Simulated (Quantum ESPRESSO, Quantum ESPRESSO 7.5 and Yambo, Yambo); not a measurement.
# Quasiparticle gap of SnTe (puckered monolayer (GeS type)) in Yambo

Wanted: ground state, empty states, screening and self-energy for SnTe (puckered monolayer (GeS type)).

Program: Quantum ESPRESSO 7.5 and Yambo 5.3.0. Level of theory: PBE and many-body steps on it, plane waves. Results are calculated unless marked as measured.

**Experimental background.**

- Gap 1.67 eV: quasiparticle gap from dI/dV band edges; scanning tunneling spectroscopy; 1.8 K; monolayer (MBE-grown SnTe perimeter of SnTe/PbTe lateral heterostructure) on graphene on 6H-SiC(0001) (“Vortex‐Oriented Ferroelectric Domains in SnTe/PbTe Monolayer Lateral Heterostructures”, 2021, pmc:11469125).

Most raw output is cut from this account.

### Step 1. The structure

The cell holds 4 atoms: 2 Sn and 2 Te. Cell: a = 4.597 Å, b = 4.541 Å, c = 15.000 Å, α = 90.0°, β = 90.0°, γ = 90.0°. Vacuum lies along c.

The structure was relaxed with PBE. The runs that relaxed it are not among those shown. Spin-orbit coupling is left out unless a step names it.

### Step 2. Ground state

This step: Quantum ESPRESSO 7.5; DFT, PBE, plane waves, norm-conserving pseudopotentials.

The ground-state density comes first.

File pw.in:

```
&control
  calculation = 'scf'
  prefix = 'x'
  outdir = 'o'
  pseudo_dir = 'pseudo'
/
&system
  ibrav = 0
  nat = 4
  ntyp = 2
  ecutwfc = 88.0
  nbnd = 52
  force_symmorphic = .true.
/
&electrons
  conv_thr = 1e-10
  electron_maxstep = 80
  mixing_beta = 0.5
/
ATOMIC_SPECIES
  Sn 118.71 Sn.upf
  Te 127.6 Te.upf
CELL_PARAMETERS angstrom
  4.5966111430 0.0000000000 0.0000000000
  0.0000000000 4.5413100740 0.0000000000
  0.0000000000 0.0000000000 15.0000000000
ATOMIC_POSITIONS crystal
  Sn 0.0653112354 0.0000000000 0.5889524436
  Te 0.5346887647 0.5000000000 0.6065371855
  Sn 0.5653112354 0.5000000000 0.4110513227
  Te 0.0346887646 0.0000000000 0.3934665808
K_POINTS automatic
  8 8 1 0 0 0
```

Launch:

```bash
OMP_NUM_THREADS=1 mpirun -n 4 pw.x -nk 4 -in pw.in > pw.out
```

The job ended after 3.3 min (4 MPI ranks of Arm Neoverse V2, shared host; peak memory 1.9 GiB; 13 min of CPU time).

This step gave:

```
total energy               : -27324.8194 eV
gap                        : 0.8850 eV
k of the valence top       : 0.375, 0, 0
k of the conduction bottom : 0, 0.375, 0
least direct gap           : 0.9122 eV
```

The gap is indirect, with the least direct gap 0.03 eV higher.

### Step 3. Bands along the symmetry lines

Levels along a band path, at the cheap level, show where the edges lie and whether the meshes to come will hold them.

File pw.in:

```
&control
  calculation = 'bands'
  prefix = 'x'
  outdir = 'o'
  pseudo_dir = 'pseudo'
/
&system
  ibrav = 0
  nat = 4
  ntyp = 2
  ecutwfc = 88.0
  nbnd = 52
  force_symmorphic = .true.
/
&electrons
  conv_thr = 1e-9
  electron_maxstep = 80
  diago_full_acc = .true.
  diago_thr_init = 5e-6
/
ATOMIC_SPECIES
  Sn 118.71 Sn.upf
  Te 127.6 Te.upf
CELL_PARAMETERS angstrom
  4.5966111430 0.0000000000 0.0000000000
  0.0000000000 4.5413100740 0.0000000000
  0.0000000000 0.0000000000 15.0000000000
ATOMIC_POSITIONS crystal
  Sn 0.0653112354 0.0000000000 0.5889524436
  Te 0.5346887647 0.5000000000 0.6065371855
  Sn 0.5653112354 0.5000000000 0.4110513227
  Te 0.0346887646 0.0000000000 0.3934665808
K_POINTS crystal
  33
  0.00000000 0.00000000 0.00000000 1
  0.06250000 0.00000000 0.00000000 1
  0.12500000 0.00000000 0.00000000 1
  0.18750000 0.00000000 0.00000000 1
  0.25000000 0.00000000 0.00000000 1
  0.31250000 0.00000000 0.00000000 1
  0.37500000 0.00000000 0.00000000 1
  0.43750000 0.00000000 0.00000000 1
  0.50000000 0.00000000 0.00000000 1
  0.50000000 0.06250000 0.00000000 1
  0.50000000 0.12500000 0.00000000 1
  0.50000000 0.18750000 0.00000000 1
  0.50000000 0.25000000 0.00000000 1
  0.50000000 0.31250000 0.00000000 1
  0.50000000 0.37500000 0.00000000 1
  0.50000000 0.43750000 0.00000000 1
  0.50000000 0.50000000 0.00000000 1
  0.43750000 0.50000000 0.00000000 1
  0.37500000 0.50000000 0.00000000 1
  0.31250000 0.50000000 0.00000000 1
  0.25000000 0.50000000 0.00000000 1
  0.18750000 0.50000000 0.00000000 1
  0.12500000 0.50000000 0.00000000 1
  0.06250000 0.50000000 0.00000000 1
  0.00000000 0.50000000 0.00000000 1
  0.00000000 0.43750000 0.00000000 1
  0.00000000 0.37500000 0.00000000 1
  0.00000000 0.31250000 0.00000000 1
  0.00000000 0.25000000 0.00000000 1
  0.00000000 0.18750000 0.00000000 1
  0.00000000 0.12500000 0.00000000 1
  0.00000000 0.06250000 0.00000000 1
  0.00000000 0.00000000 0.00000000 1
```

Run time: 49 s. Hardware: 4 MPI ranks; peak memory 1.2 GiB.

This step gave:

```
gap                        : 0.7963 eV
k of the valence top       : 0.375, 0, 0
k of the conduction bottom : 0, 0.4375, 0
least direct gap           : 0.8383 eV
```

The gap is 0.796 eV, −0.089 eV from the run before at this level.

Electronic bands along the path, in eV, zero at the top of the highest filled band:

```csv
point,band 43,band 44,band 45,band 46,band 47,band 48,band 49,band 50
Γ,-2.89,-1.83,-1.79,-1.06,1.43,2.85,3.49,3.50
halfway,-2.19,-1.47,-1.24,-0.70,1.34,1.90,2.00,2.87
X,-1.45,-1.45,-0.36,-0.36,1.15,1.15,1.20,1.20
halfway,-2.50,-2.50,-1.66,-1.66,2.29,2.29,2.91,2.91
S,-3.33,-3.33,-1.87,-1.87,2.65,2.65,3.50,3.50
halfway,-2.52,-2.52,-1.68,-1.68,2.29,2.29,2.85,2.85
Y,-1.49,-1.49,-0.44,-0.44,1.09,1.09,1.15,1.15
halfway,-2.22,-1.52,-1.21,-0.73,1.34,1.86,1.98,2.79
Γ,-2.89,-1.83,-1.79,-1.06,1.43,2.85,3.49,3.50
```

### Step 4. Empty states on the mesh, 4×4×1 mesh, 134 bands

The sums over transitions need many empty states on a uniform mesh; this step solves for them.

File pw.in:

```
&control
  calculation = 'nscf'
  prefix = 'x'
  outdir = 'o'
  pseudo_dir = 'pseudo'
/
&system
  ibrav = 0
  nat = 4
  ntyp = 2
  ecutwfc = 88.0
  nbnd = 134
  force_symmorphic = .true.
/
&electrons
  conv_thr = 1e-9
  electron_maxstep = 80
  diago_full_acc = .true.
  diago_thr_init = 5e-6
/
ATOMIC_SPECIES
  Sn 118.71 Sn.upf
  Te 127.6 Te.upf
CELL_PARAMETERS angstrom
  4.5966111430 0.0000000000 0.0000000000
  0.0000000000 4.5413100740 0.0000000000
  0.0000000000 0.0000000000 15.0000000000
ATOMIC_POSITIONS crystal
  Sn 0.0653112354 0.0000000000 0.5889524436
  Te 0.5346887647 0.5000000000 0.6065371855
  Sn 0.5653112354 0.5000000000 0.4110513227
  Te 0.0346887646 0.0000000000 0.3934665808
K_POINTS automatic
  4 4 1 0 0 0
```

Elapsed: 2 min, on 4 MPI ranks; peak memory 1.9 GiB; 7.9 min of CPU time.

Numbers from this step:

- gap: 1.445 eV
- k of the valence top: -0.5, 0, 0
- k of the conduction bottom: 0, -0.5, 0
- least direct gap: 1.508 eV
- k points computed: 9
- lowest point of the top converged band, above the valence top: 23.75 eV

On this mesh the gap is 1.445 eV. The earlier step found 0.885 eV, so this mesh misses an edge.

### Step 5. Conversion and set-up

This step: Yambo 5.3.0; conversion and set-up on PBE, plane waves, norm-conserving pseudopotentials.

The states are converted to the many-body program's format and the q mesh is built.

Launch:

```bash
(cd o/x.save; p2y > p2y.log; mv SAVE ../..); yambo > setup.log
```

### Step 6. Screening and self-energy, 4×4×1 mesh, 134 bands, screening to 88.4 eV

Now the one-shot GW correction: screening in the RPA, then the self-energy of the levels asked for.

This step: G0W0 on PBE, plane waves, norm-conserving pseudopotentials.

File gw1.in:

```
HF_and_locXC
gw0
dyson
ppa
em1d
rim_cut
rim_w
RandQpts= 3000000
RandGvec= 100 RL
CUTGeo= "slab z"
RandGvecW= 9 RL
EXXRLvcs= 88 Ry
VXCRLvcs= 352 Ry
Chimod= "HARTREE"
% BndsRnXp
 1 | 134 |
%
NGsBlkXp= 6.5 Ry
% LongDrXp
 1 | 1 | 0 |
%
% GbndRnge
 1 | 134 |
%
DysSolver= "n"
ExtendOut
PPAPntXp= 27.21138 eV
% QPkrange
 7 | 7 | 45 | 48 |
 3 | 3 | 45 | 48 |
 1 | 1 | 45 | 48 |
%
```

Launch:

```bash
OMP_NUM_THREADS=2 mpirun -n 2 yambo -F gw1.in -J gw1 -C gw1 > gw1.log
```

This step gave:

* G0W0 gap on the points computed: 1.908 eV
* starting gap on the mesh: 1.445 eV
* k of the valence top: -0.5, 0, 0
* k of the conduction bottom: 0, -0.5, 0
* least direct G0W0 gap on the computed points: 2.004 eV
* Z at the valence top: 0.6839
* Z at the conduction bottom: 0.6786

The gap on the mesh goes from 1.44 eV to 1.91 eV, a correction of +0.46 eV. The start differs from the 0.88 eV found before because the two sample other k points.

Limits: finite bands, cutoff and mesh; no spin-orbit coupling. v1 is the top filled band, c1 the lowest empty one. The levels before and after the correction (eV, zero at the valence-band top of each column):

```csv
,conduction bottom,valence top
Kohn-Sham,1.45,0.00
G0W0,1.91,0.00
```

```csv
,level,energy (eV)
Kohn-Sham,(0 -0.5 0) v2-v1,-0.080
Kohn-Sham,(0 -0.5 0) c1-c2,1.445
Kohn-Sham,(-0.5 0 0) v2-v1,0.000
Kohn-Sham,(-0.5 0 0) c1-c2,1.508
G0W0,(0 -0.5 0) v2-v1,-0.104
G0W0,(0 -0.5 0) c1-c2,1.908
G0W0,(-0.5 0 0) v2-v1,0.000
G0W0,(-0.5 0 0) c1-c2,2.004
```

### Step 7. Where the time went

Times are wall times on the hardware named with each run, good to a factor of about two.

```csv
step,time,memory (GiB)
ground state,3.3 min,1.9
bands along the symmetry lines,49 s,1.2
empty states on the mesh,2 min,1.9
```

### Step 8. What came out

```yaml
pbe_gap: 0.80 eV, indirect (only 42 meV under the direct gap)
g0w0_gap_on_the_mesh: 1.91 eV
g0w0_gap_over_the_zone_rigid_shift: 1.26 eV
gw_settings: 4×4×1 mesh, 134 bands, screening to 88.4 eV, Godby-Needs plasmon pole
known_limits: not at the basis limit; no spin-orbit coupling
```

G0W0 moves the gap on the mesh from 1.44 eV to 1.91 eV (+0.46 eV), with Z of 0.68 and 0.68 at the edges. The mesh misses the band edges by 0.65 eV in all; a rigid shift gives 1.26 eV for the zone. Only 3 of the mesh's irreducible points were corrected, so a valley elsewhere could overtake. The dearest step here is «screening and self-energy». Against experiment, by G0W0@PBE: the gap of 1.26 eV lies −0.41 eV from the measured 1.67 eV (electronic, 1.8 K, on graphene on 6H-SiC(0001), 2021). The computed sheet is free-standing; a substrate or cover screens it further and lowers both gap and binding, while the exciton line moves little. The calculation has static nuclei and no excitons; a measured gap holds zero-point and thermal motion, which mostly lowers it. With atoms this heavy the missing spin-orbit coupling can matter too. Bands and cutoff are finite, so the gap is not at the basis limit. The miss can reach some tenths of an eV and take either sign; the mesh is an error of its own. In the G0W0 run levels were corrected at 3 k points alone, so a gap called «on the mesh» is the least over those, and an edge elsewhere would be missed. A denser mesh or path gives a starting gap of 0.80 eV: the GW mesh misses a band edge, so its gaps are not the fundamental one.

[Paths, hosts, dates, memory and timing lines, banners, echoed tables and standing remarks are left out of the program output.]

[Logs are printed without paths, hosts, clocks, repeated set-up lines and the standing remarks that a program may print on its own settings, such as how far it seeks lower states.]

[Runs of the session that timed out or met a known fault of the program may be left out.]

[Hosts, paths, dates, database ids (printed as entryN), source tags and the programs' standing remarks are cut or masked in the printed files.]
